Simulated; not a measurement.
Computed results, one entry a study.

**From HSE06 to G0W0: HfS2 (P-3m1)**

Symmetry: P-3m1, No. 164, trigonal system. The conventional cell has a = 3.635 Å, b = 3.635 Å, c = 5.850 Å, α = 90.00°, β = 90.00°, γ = 120.00°. Nearest to Hf lie 6 S at 2.55 Å. S has 3 Hf at 2.55 Å nearest. Farther neighbours and most contacts between anions are not listed.

- method: G0W0 on HSE06, plane waves, PAW; PAW set soft_1 (and 1 further level or step)
- program: unnamed code
- settings of one run: cutoff 420 eV, 6×6×4 k-mesh, PAW set soft 1, empty bands 199, screening cutoff 120 eV, screening contour deformation, QP bands (v2, c2)
- cost: 2 runs, 94 s in all on 1 × NVIDIA H100 80GB HBM3 (shared by 6 runs) with 3 threads of AMD EPYC 7R13 (Zen 3), shared host (the runs of this entry)
- notes: In doubt: masses and optical values from hybrid runs of this build are listed as unsure (in some of the runs), which bears on the screening that GW takes from such a start. Geometry: measured lattice cell, ions relaxed with PBE; the structure entry is the Materials Project’s. Limits: no spin-orbit coupling. Two runs of this series at another level, not shown as steps, test spin-orbit coupling. PBE+SOC against PBE: 0.978 − 0.989 = −0.011 eV. Mesh, set of files and cutoff are the same, but the valence top lies at another k point, so this need not be the shift of one pair of states. The spin-orbit run sees mesh and listed points alone, so its gap is an upper bound: the coupling can move an edge off these points, and the change over the zone, its sign included where it is small, is not known. The differences hold parts that these runs do not separate: finite bands, cutoffs and mesh, points of the zone that were not corrected, the start of G0W0, spin-orbit coupling missing from it, static nuclei, no electron-hole attraction, and what each experiment reads as the gap. How much each gives is not known from the steps shown.
- HSE06 gap over mesh and listed points: 1.809 eV, from k = (0.033, 0.033, 0.000) to k = (0.500, 0.000, 0.500)
- G0W0@HSE06 gap over 16 of 24 irreducible mesh points: 2.228 eV, from k = Γ to k = (0.000, -0.500, -0.500)
- GW settings: 6×6×4 mesh, 199 empty bands, screening to 120 eV, PAW set soft_1 files
- known limits: finite bands, screening cutoff and k mesh; no spin-orbit coupling in G0W0

Over 16 of 24 irreducible mesh points the G0W0 gap is 2.228 eV, from k = Γ to k = (0.000, -0.500, -0.500). The HSE06 gap of this run on the mesh is 1.817 eV. The two states that bound the G0W0 gap lie that far apart at the start, so the correction of the gap is 2.228 − 1.817 = +0.411 eV. The valence state moves by 7.799 − 8.020 = −0.221 eV and the conduction state by 10.027 − 9.837 = +0.190 eV, on the run's own scale; how far single levels stand from their limit in bands is not shown.

[Runs of the session that timed out or met a known fault of the program may be left out.]

[Cells called generated may have been cut or substituted from an entry of the Crystallography Open Database or the Materials Project.]

[Hosts, paths, dates, database ids (printed as entryN), source tags and the programs' standing remarks are cut or masked in the printed files.]
